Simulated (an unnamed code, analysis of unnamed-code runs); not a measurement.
Records of electronic-structure calculations. Some values are withheld and marked by numbers in brackets.

**Moving an added hole between O sites in Cr2TeO6 (P4_2/mnm)**

The cell holds 72 atoms: 16 Cr, 8 Te and 48 O. Cell: a = 11.139 Å, b = 11.139 Å, c = 9.120 Å, α = 65.8°, β = 65.8°, γ = 48.3°. It derives from Cr2TeO6 (space group P4_2/mnm). Nearest the centre at fractional (0.318, 0.764, 0.586): O30 at 1.30 Å, O46 at 1.42 Å, Te22 at 1.48 Å, O42 at 2.18 Å, O66 at 2.46 Å, Cr15 at 2.47 Å, Cr10 at 2.62 Å, O71 at 2.64 Å. The cell carries charge +1.

- method: plane-wave PAW DFT, PBEsol+U; relaxation of all atoms of a supercell at fixed charge in a uniform background; PAW set soft_1 (and 3 further levels or steps)
- program: the unnamed code and analysis of the unnamed code runs 0.2.0
- settings of one run: cutoff 420 eV, 1×1×1 k-mesh, smearing width 0.01 eV, sites (29, 45), host order antiferromagnetic in the unit cell, high spin, PAW set soft 1, cell from the host's, relaxed in a run of its own, Hubbard terms Cr d U_eff 4 eV; O p U_eff 7 eV
- cost: 14 runs, 13 min in all on 4 threads of Arm Neoverse V1, shared host (the runs of this entry)
- notes: The cell carries charge +1 in a uniform background. One k-point samples the zone, so gaps and level spacings can miss the band edges. A straight line need not be the lowest path, so the true barrier at this U can be lower, or higher if the ends can still break their symmetry. The magnetic order was assumed and need not be the ground state. Limits: sampling at the zone centre alone can move energies of charged and open-shell states by tenths of an eV or more in cells of this size; gap and trapping depend on the U chosen (Cr d 4.0 eV, O p 7.0 eV); spin–orbit coupling, which can matter with heavy atoms, is left out.
- barrier forward: [1]
- barrier backward: 0.48 eV
- distance of the two sites without the carrier: 2.69 Å
- carrier at the midpoint: on one site

**Question.** What are the withheld values?

[1] barrier forward (Cr2TeO6 (hole on O)): 0.40 eV. On this line the hole must cross about 0.40 eV to hop 2.69 Å; the second site lies 0.08 eV lower, and the way back costs 0.48 eV.

[Hosts, paths, dates, database ids (printed as entryN), source tags and the programs' standing remarks are cut or masked in the printed files.]
